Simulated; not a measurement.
# HgS (Cinnabar): the gap up the ladder of methods, part 2 of 2

Wanted: a ladder of band gaps for HgS (Cinnabar), from density functionals to G0W0.

Density functionals, hybrids and G0W0, plane waves, PAW. Known limits of the many-body steps: finite bands, screening cutoff and k mesh; no spin-orbit coupling in G0W0; d shells not analysed.

So far. Step 6 (HSE06 on the 6×6×2 mesh): Over mesh and listed points the gap is 2.275 eV, from k = (0.000, 0.000, 0.300) to k = Γ. The least direct gap found is 2.305 eV, at k = Γ. On the 6×6×2 mesh alone the same run gives 2.305 eV, so that mesh misses an edge of HSE06: 2.305 − 2.275 = +0.030 eV. HSE06 against PBE: 2.275 − 1.414 = +0.861 eV. The runs also differ in mesh (6×6×4 and 6×6×2), so how much of this comes from the functional alone is not known.

In doubt: masses and optical values from hybrid runs of this build are listed as unsure (steps 10, 11), which bears on the screening that GW takes from such a start.

## (8) DDH-PBE0 on the 6×6×2 mesh

The input asks for a share of exact exchange of one over the crystal's ε∞, which the program works out first.

This step: DFT, dielectric-dependent PBE0 (fraction 1/eps_inf of PBE), plane waves, PAW.

input.yaml reads:

```yaml
crystal:
  lattice:
    - [4.145, 0.0, 0.0]
    - [-2.0725, 3.5896752987, 0.0]
    - [0.0, 0.0, 9.496]
  atoms:
    - { symbol: Hg, position: [0.7198, 0.0, 0.6666666667] }
    - { symbol: Hg, position: [0.0, 0.7198, 0.3333333333] }
    - { symbol: Hg, position: [0.2802, 0.2802, 0.0] }
    - { symbol: S, position: [0.4889, 0.0, 0.1666666667] }
    - { symbol: S, position: [0.0, 0.4889, 0.8333333333] }
    - { symbol: S, position: [0.5111, 0.5111, 0.5] }
  host: atoms
kpoints:
  mp_grid: { grid: [6, 6, 2] }
  band_path:
    path:
      - [0.0, 0.0, 0.0]
      - [0.5, 0.0, 0.0]
      - [0.33333333, 0.33333333, 0.0]
      - [0.0, 0.0, 0.5]
      - [0.5, 0.0, 0.5]
      - [0.33333333, 0.33333333, 0.5]
      - [0.0, 0.0, 0.3]
    npoints: 1
hamiltonian:
  xc:
    exchange: pbe
    correlation: pbe
    exx: { coeff: inverse_dielectric }
scf:
  occupations: { method: fixed }
  n_extra_bands: 6
output:
  eigenvalues: true
  write_density: true
  write_potential: true
  elf: true
  volumetric_format: npy
```

The run is started by

```bash
$ dft run input.yaml --threads 3 --pin off --max-ram 92160MiB --backend cuda --events-out ev --progress --plain --runs-dir out --devices 1 --max-vram 13GiB  # rebuilt from the run's record
```

Numbers of over 12 decimals in the logs are rounded to 6 here.

Output:

```text
[...]
the fraction of exact exchange is that of a crystal of Hg3S3
GPUs: using 1 of 1 available (devices: 1).
[...]
a weight of exact exchange comes from the crystal, and the text's number only plans the run
Solving k-mesh 6×6×4 for the fraction of exact exchange
[...]
Fermi energy:    8.424959 eV
[...]
--- Band table (eV; the first three rows and the last of 14) ---
  k-point 0: bands = [... 35 lower, 7.1494, 8.0715, 8.4250, 8.4250, 10.5737, 12.6027, 12.6027, 14.2923, ... 2 higher]
  k-point 1: bands = [... 35 lower, 7.1364, 8.3551, 8.4210, 8.4210, 11.5888, 11.5888, 12.2023, 14.2452, ... 2 higher]
  k-point 2: bands = [... 35 lower, 7.3429, 7.6359, 8.0406, 8.3167, 11.1531, 12.8653, 13.1606, 13.5670, ... 2 higher]
  k-point 13: bands = [... 35 lower, 6.3612, 6.3980, 6.3980, 7.8830, 12.0077, 12.7333, 12.7333, 14.2142, ... 2 higher]
[key lines of the parts left out:]
Free energy (F): -44148.879374 eV
```

Run time: 82 s. Hardware: 1 × NVIDIA H100 80GB HBM3 (shared by 6 runs) with 3 threads of AMD EPYC 7R13 (Zen 3), shared host; peak memory 2.6 GiB; 2.9 min of CPU time.

Numbers from this step:

* gap: 2.116 eV
* valence top at: k = (0.000, 0.000, 0.300)
* conduction bottom at: Γ
* least direct gap: 2.149 eV
* exact-exchange fraction: 0.1192

Over mesh and listed points the gap is 2.116 eV, from k = (0.000, 0.000, 0.300) to k = Γ. The least direct gap found is 2.149 eV, at k = Γ. On the 6×6×2 mesh alone the same run gives 2.149 eV, so that mesh misses an edge of DDH-PBE0: 2.149 − 2.116 = +0.033 eV. DDH-PBE0 against PBE0: 2.116 − 2.938 = −0.822 eV, with the same mesh, files and cutoff, and both edges at the same k points.

## (9) G0W0@PBE, 6×6×2 mesh, 907 empty bands, screening to 200 eV

G0W0 replaces the xc potential by a self-energy built once from the orbitals of the start. Levels are corrected in the window of bands that the input names, at points of the mesh.

This step: G0W0 on PBE, plane waves, PAW.

input.yaml reads:

```yaml
crystal:
  lattice:
    - [4.145, 0.0, 0.0]
    - [-2.0725, 3.5896752987, 0.0]
    - [0.0, 0.0, 9.496]
  atoms:
    - { symbol: Hg, position: [0.7198, 0.0, 0.6666666667] }
    - { symbol: Hg, position: [0.0, 0.7198, 0.3333333333] }
    - { symbol: Hg, position: [0.2802, 0.2802, 0.0] }
    - { symbol: S, position: [0.4889, 0.0, 0.1666666667] }
    - { symbol: S, position: [0.0, 0.4889, 0.8333333333] }
    - { symbol: S, position: [0.5111, 0.5111, 0.5] }
kpoints:
  mp_grid: { grid: [6, 6, 2] }
hamiltonian:
  xc: pbe
scf:
  occupations: { method: fixed }
gw:
  n_empty_bands: 907
  ecut_chi: 200.0
  qp_bands: [v2, c2]
  qp_kpoints: band_edges
  screening: { model: contour_deformation }
```

Output:

```text
GPUs: using 1 of 1 available (devices: 1).
[...]
GPU FFT provider: cuFFT
GPU libraries: cuBLAS 13.8.2, cuFFT 12.4.0, cuSOLVER 12.3.4
Crystal: 6 atoms, lattice volume = 141.293 Å³
Basis set: ecut = 420 eV, 2683 PW (Γ)
Bands: 47, of which v1, the nominal top of the filled ones, is band 39 counted from 1 (38 counted from 0)
Symmetry: 6 space group operations
[...]
k-points: 14 of 72 (time reversal used)
[...]
1    41     11.2644   -13.4965    -3.6903   -17.3633  0.7701    11.4413    11.4409  root
[...]
12    38      8.1071   -20.1181     2.1634   -17.2394  0.7434     7.3811     7.3918  root
    12    39      8.1071   -20.1181     2.1634   -17.2394  0.7434     7.3811     7.3918  root
    12    40     11.3863   -10.5170    -3.9477   -14.6247  0.7851    11.5466    11.5463  root
    12    41     11.7091   -10.4553    -4.0236   -14.6674  0.7756    11.8982    11.8976  root
[key lines of the parts left out:]
SCF converged after 6 iterations
Free energy (F): -44147.268770 eV
Fermi energy:    8.896247 eV
```

It took 2.7 min on 1 × NVIDIA H100 80GB HBM3 (shared by 6 runs) with 3 threads; peak memory 3.5 GiB; 4.4 min of CPU time.

This step gave:

- bands summed: 946
- RPA ε∞ on this mesh (eigenvalues): 7.292, 7.292, 9.527
- plane waves in the screening matrix: 897
- G0W0 gap over the corrected points: 2.235 eV
- k of the valence top: 0, 0, 0
- k of the conduction bottom: 0, 0, 0
- starting gap on the mesh: 1.448 eV
- Z at the valence top: 0.7445
- Z at the conduction bottom: 0.7736
- least direct G0W0 gap over the corrected points: 2.235 eV

Over 13 of 14 irreducible mesh points the G0W0 gap is 2.235 eV, direct, at k = Γ. The PBE gap of this run on the mesh is 1.448 eV. The two states that bound the G0W0 gap lie that far apart at the start, so the correction of the gap is 2.235 − 1.448 = +0.787 eV.

## (10) G0W0@HSE06, 6×6×2 mesh, 421 empty bands, screening to 120 eV

This step: G0W0 on HSE06, plane waves, PAW.

input.yaml: that of step 9 with these lines changed.

```diff
@@ -15,3 +15,3 @@
 hamiltonian:
-  xc: pbe
+  xc: hse06
 scf:
@@ -19,4 +19,4 @@
 gw:
-  n_empty_bands: 907
-  ecut_chi: 200.0
+  n_empty_bands: 421
+  ecut_chi: 120
   qp_bands: [v2, c2]
```

Output:

```text
GPUs: using 1 of 1 available (devices: 1).
[...]
GPU FFT provider: cuFFT
GPU libraries: cuBLAS 13.8.2, cuFFT 12.4.0, cuSOLVER 12.3.4
Crystal: 6 atoms, lattice volume = 141.293 Å³
Basis set: ecut = 420 eV, 2683 PW (Γ)
Bands: 47, of which v1, the nominal top of the filled ones, is band 39 counted from 1 (38 counted from 0)
Symmetry: 6 space group operations
[...]
k-points: 14 of 72 (time reversal used)
[...]
1    40     11.6284   -12.8394    -3.5115   -16.5764  0.8021    11.8543    11.8538  root
     1    41     11.6284   -12.8394    -3.5115   -16.5764  0.8021    11.8543    11.8538  root
[...]
12    38      7.4368   -20.0445     2.1160   -17.7920  0.7775     7.3001     7.3004  root
    12    39      7.4368   -20.0445     2.1160   -17.7920  0.7775     7.3001     7.3004  root
    12    40     11.7841    -9.9237    -3.7486   -13.8261  0.8141    11.9381    11.9378  root
    12    41     12.1202    -9.8879    -3.7865   -13.8483  0.8070    12.2944    12.2940  root
[key lines of the parts left out:]
Free energy (F): -44158.940278 eV
Fermi energy:    8.254464 eV
```

Elapsed: 80 s, on 1 × NVIDIA H100 80GB HBM3 (shared by 6 runs) with 3 threads; peak memory 2.3 GiB; 1.9 min of CPU time.

Numbers from this step:

```yaml
bands_summed: 460
rpa_eps_infinity_on_this_mesh_eigenvalues: 5.618, 5.618, 6.909
plane_waves_in_the_screening_matrix: 425
g0w0_gap_over_the_corrected_points: 2.670 eV
k_of_the_valence_top: 0, 0, 0
k_of_the_conduction_bottom: 0, 0, 0
starting_gap_on_the_mesh: 2.305 eV
z_at_the_valence_top: 0.7782
z_at_the_conduction_bottom: 0.8067
least_direct_g0w0_gap_over_the_corrected_points: 2.670 eV
```

Over 13 of 14 irreducible mesh points the G0W0 gap is 2.670 eV, direct, at k = Γ. The HSE06 gap of this run on the mesh is 2.305 eV. The two states that bound the G0W0 gap lie that far apart at the start, so the correction of the gap is 2.670 − 2.305 = +0.365 eV. G0W0@HSE06 against G0W0@PBE with 460 bands (a further run, in the table below): 2.670 − 2.225 = +0.445 eV, with the same mesh, files and cutoffs, and both edges at the same k points.

## (11) G0W0@PBE0, 6×6×2 mesh, 421 empty bands, screening to 120 eV

This step: G0W0 on PBE0, plane waves, PAW.

input.yaml: that of step 10 with these lines changed.

```diff
@@ -15,3 +15,3 @@
 hamiltonian:
-  xc: hse06
+  xc: pbe0
 scf:
```

Output:

```text
GPUs: using 1 of 1 available (devices: 1).
[...]
GPU FFT provider: cuFFT
GPU libraries: cuBLAS 13.8.2, cuFFT 12.4.0, cuSOLVER 12.3.4
Crystal: 6 atoms, lattice volume = 141.293 Å³
Basis set: ecut = 420 eV, 2683 PW (Γ)
Bands: 47, of which v1, the nominal top of the filled ones, is band 39 counted from 1 (38 counted from 0)
Symmetry: 6 space group operations
[...]
k-points: 14 of 72 (time reversal used)
[...]
1    40     11.9629   -12.8033    -3.4359   -16.2222  0.8152    11.9460    11.9460  root
     1    41     11.9629   -12.8033    -3.4359   -16.2222  0.8152    11.9460    11.9460  root
[...]
12    38      7.0738   -20.0672     2.0153   -18.1693  0.7928     7.1910     7.1912  root
    12    39      7.0738   -20.0672     2.0153   -18.1693  0.7928     7.1910     7.1912  root
    12    40     12.1216    -9.8695    -3.6658   -13.4433  0.8265    12.0297    12.0296  root
    12    41     12.4701    -9.8339    -3.6962   -13.4518  0.8201    12.3919    12.3918  root
[key lines of the parts left out:]
Free energy (F): -44150.790226 eV
Fermi energy:    7.891524 eV
```

Run time: 79 s. Hardware: 1 × NVIDIA H100 80GB HBM3 (shared by 6 runs) with 3 threads; peak memory 2.3 GiB.

Numbers from this step:

| Property | Result |
| --- | --- |
| bands summed | 460 |
| RPA ε∞ on this mesh (eigenvalues) | 5.104, 5.104, 6.153 |
| plane waves in the screening matrix | 425 |
| G0W0 gap over the corrected points | 2.846 eV |
| k of the valence top | 0, 0, 0 |
| k of the conduction bottom | 0, 0, 0 |
| starting gap on the mesh | 2.970 eV |
| Z at the valence top | 0.7929 |
| Z at the conduction bottom | 0.8197 |
| least direct G0W0 gap over the corrected points | 2.846 eV |

Over 13 of 14 irreducible mesh points the G0W0 gap is 2.846 eV, direct, at k = Γ. The PBE0 gap of this run on the mesh is 2.970 eV. The two states that bound the G0W0 gap lie that far apart at the start, so the correction of the gap is 2.846 − 2.970 = −0.124 eV. G0W0@PBE0 against G0W0@HSE06 with 460 bands: 2.846 − 2.670 = +0.176 eV, with the same mesh, files and cutoffs, and both edges at the same k points. The program's warnings for this run: coarse exchange mesh.

## (12) All levels together

Each gap is the least one over the points named; times are wall times on shared hosts, not benchmarks. A G0W0 time includes the run's own self-consistent start. Runs with listed points see these and the mesh alone, so an edge that moves elsewhere is missed. Rows marked * are further runs, not shown as steps, whose inputs differ from the G0W0 step on the same start in the columns given; solver thresholds can differ too.

```
     level   mesh       files, cutoff  bands summed, screening                            points  gap (eV)            valence top  conduction bottom  least direct gap (eV)     time
       LDA  6×6×4  soft_2 PAW, 420 eV                        -            mesh and listed points     1.286  (0.000, 0.000, 0.300)                  Γ                  1.320    4.2 s
    PBEsol  6×6×4  soft_2 PAW, 420 eV                        -            mesh and listed points     1.347  (0.000, 0.000, 0.300)                  Γ                  1.382    4.7 s
       PBE  6×6×4  soft_2 PAW, 420 eV                        -                     mesh and path     1.414  (0.000, 0.000, 0.300)                  Γ                  1.448    6.9 s
   PBE+SOC  6×6×4  soft_2 PAW, 420 eV                        -            mesh and listed points     1.404  (0.000, 0.000, 0.300)                  Γ                  1.447     11 s
     HSE06  6×6×2  soft_2 PAW, 420 eV                        -            mesh and listed points     2.275  (0.000, 0.000, 0.300)                  Γ                  2.305     33 s
      PBE0  6×6×2  soft_2 PAW, 420 eV                        -            mesh and listed points     2.938  (0.000, 0.000, 0.300)                  Γ                  2.970     25 s
  DDH-PBE0  6×6×2  soft_2 PAW, 420 eV                        -            mesh and listed points     2.116  (0.000, 0.000, 0.300)                  Γ                  2.149     82 s
 G0W0@PBE*  6×6×2  soft_2 PAW, 420 eV               188, 60 eV  13 of 14 irreducible mesh points     2.199                      Γ                  Γ                  2.199     20 s
 G0W0@PBE*  6×6×2  soft_2 PAW, 420 eV              460, 120 eV  13 of 14 irreducible mesh points     2.225                      Γ                  Γ                  2.225     41 s
  G0W0@PBE  6×6×2  soft_2 PAW, 420 eV              946, 200 eV  13 of 14 irreducible mesh points     2.235                      Γ                  Γ                  2.235  2.7 min
G0W0@HSE06  6×6×2  soft_2 PAW, 420 eV              460, 120 eV  13 of 14 irreducible mesh points     2.670                      Γ                  Γ                  2.670     80 s
 G0W0@PBE0  6×6×2  soft_2 PAW, 420 eV              460, 120 eV  13 of 14 irreducible mesh points     2.846                      Γ                  Γ                  2.846     79 s
```

## (13) Outcome

| Quantity | Value |
| --- | --- |
| LDA, over mesh and listed points | 1.286 eV |
| PBEsol, over mesh and listed points | 1.347 eV |
| PBE, over mesh and path | 1.414 eV |
| PBE+SOC, over mesh and listed points | 1.404 eV |
| HSE06, over mesh and listed points | 2.275 eV |
| PBE0, over mesh and listed points | 2.938 eV |
| DDH-PBE0, over mesh and listed points | 2.116 eV |
| G0W0@PBE (946 bands, 6×6×2), over 13 of 14 irreducible mesh points | 2.235 eV |
| G0W0@HSE06, over 13 of 14 irreducible mesh points | 2.670 eV |
| G0W0@PBE0, over 13 of 14 irreducible mesh points | 2.846 eV |
| known limits | finite bands, screening cutoff and k mesh; no spin-orbit coupling in G0W0; d shells not analysed |

In words: The rows run from 1.286 eV (LDA) to 2.938 eV (PBE0). They differ in mesh, bands and screening cutoff of G0W0 and the points over which the gap was sought as well as in level, so only pairs that share these are like for like. PBEsol against LDA: 1.347 − 1.286 = +0.061 eV, with the same mesh, files and cutoff, and both edges at the same k points. PBE against PBEsol: 1.414 − 1.347 = +0.067 eV, with the same mesh, files and cutoff, and both edges at the same k points. PBE+SOC against PBE: 1.404 − 1.414 = −0.010 eV, with the same mesh, set of files (read in its fully relativistic form for the spin-orbit run) and cutoff, and both edges at the same k points. The spin-orbit run sees mesh and listed points alone, so its gap is an upper bound: the coupling can move an edge off these points, the more so as this crystal has no centre of inversion, and the change over the zone, its sign included where it is small, is not known. PBE0 against HSE06: 2.938 − 2.275 = +0.663 eV, with the same mesh, files and cutoff, and both edges at the same k points. DDH-PBE0 against PBE0: 2.116 − 2.938 = −0.822 eV, with the same mesh, files and cutoff, and both edges at the same k points. G0W0@HSE06 against G0W0@PBE with 460 bands: 2.670 − 2.225 = +0.445 eV, with the same mesh, files and cutoffs, and both edges at the same k points. G0W0@PBE0 against G0W0@HSE06 with 460 bands: 2.846 − 2.670 = +0.176 eV, with the same mesh, files and cutoffs, and both edges at the same k points. The dielectric-dependent hybrid took 0.119 of exact exchange, against 0.25 in PBE0. G0W0@PBE (946 bands, 6×6×2) moves the gap of its own start on the mesh by 2.235 − 1.448 = +0.787 eV, between the same two levels. Over mesh and path, PBE puts the valence top at k = (0.000, 0.000, 0.300), where no G0W0 correction was computed. The G0W0 gap over the whole zone is therefore not known from this run; at its settings it can only be equal to or under the 2.235 eV found, and no correction is carried over from another point. For the start itself the gap is 1.414 eV over mesh and path and 1.448 eV on the mesh of the G0W0 run, in runs that differ in mesh (6×6×4 and 6×6×2). G0W0@HSE06 moves the gap of its own start on the mesh by 2.670 − 2.305 = +0.365 eV, between the same two levels. Over mesh and listed points, HSE06 puts the valence top at k = (0.000, 0.000, 0.300), where no G0W0 correction was computed. The G0W0 gap over the whole zone is therefore not known from this run; at its settings it can only be equal to or under the 2.670 eV found, and no correction is carried over from another point. For the start itself the gap is 2.275 eV over mesh and listed points and 2.305 eV on the mesh of the G0W0 run. G0W0@PBE0 moves the gap of its own start on the mesh by 2.846 − 2.970 = −0.124 eV, between the same two levels. Over mesh and listed points, PBE0 puts the valence top at k = (0.000, 0.000, 0.300), where no G0W0 correction was computed. The G0W0 gap over the whole zone is therefore not known from this run; at its settings it can only be equal to or under the 2.846 eV found, and no correction is carried over from another point. For the start itself the gap is 2.938 eV over mesh and listed points and 2.970 eV on the mesh of the G0W0 run. What spin-orbit coupling does to the G0W0 levels was not computed, so no sum with the G0W0 gap is formed. For G0W0@PBE: from 188 bands and 60 eV to 946 bands and 200 eV the gap moves by 2.235 − 2.199 = +0.036 eV (rung by rung 2.199, 2.225, 2.235 eV); bands and screening cutoff rise together, so their parts are not told apart. A line in one over the bands through the two highest rungs gives 2.235 + (2.235 − 2.225) × 460 / (946 − 460) = 2.244 eV, and through the pair below 2.225 + (2.225 − 2.199) × 188 / (460 − 188) = 2.243 eV. The two agree within 0.03 eV and the same two states bound the gap in each rung, so 2.244 eV is taken as an estimate of the limit on this mesh. The other G0W0 rows are shown at one basis each (460 bands), so their distance from the limit is not known here. For G0W0@PBE0: the program's warnings for this run: coarse exchange mesh. The G0W0 runs are scalar-relativistic. One-shot GW is known to converge slowly in bands for compounds with shallow d shells. The cell holds Hg; the filling of the d shell and its place against the gap were not analysed here. No pair of G0W0 runs that differ in the mesh alone is shown (6×6×2 is a supercell whose nearest images lie 19 Å apart), so the error from the mesh is not known here. G0W0@PBE runs of this series with other atomic data on the same mesh, not shown as steps, give 2.218 eV (hard PAW, 690 eV, 460 bands, screening to 120 eV; the table's row with the same empty bands and screening cutoff has 2.225 eV); where bands and cutoffs differ too, the part of the files is not isolated.

[Paths, hosts, dates, memory and timing lines, banners, echoed tables and standing remarks are left out of the program output.]

[Logs are printed without paths, hosts, clocks, repeated set-up lines and the standing remarks that a program may print on its own settings, such as how far it seeks lower states.]

[Runs of the session that timed out or met a known fault of the program may be left out.]

[Cells called generated may have been cut or substituted from an entry of the Crystallography Open Database or the Materials Project.]

[Hosts, paths, dates, database ids (printed as entryN), source tags and the programs' standing remarks are cut or masked in the printed files.]

[Where an RPA ε∞ is given, it is that of the G0W0 mesh and is not shown converged in it. Names of k-points follow the symmetry that the program found, which can be lower than the space group named. Band edges on a path are those of the sampled points; other points can move an edge, and change direct to indirect where valleys lie close.]

[Hybrid gaps are those of their k-mesh and are not shown converged in it.]
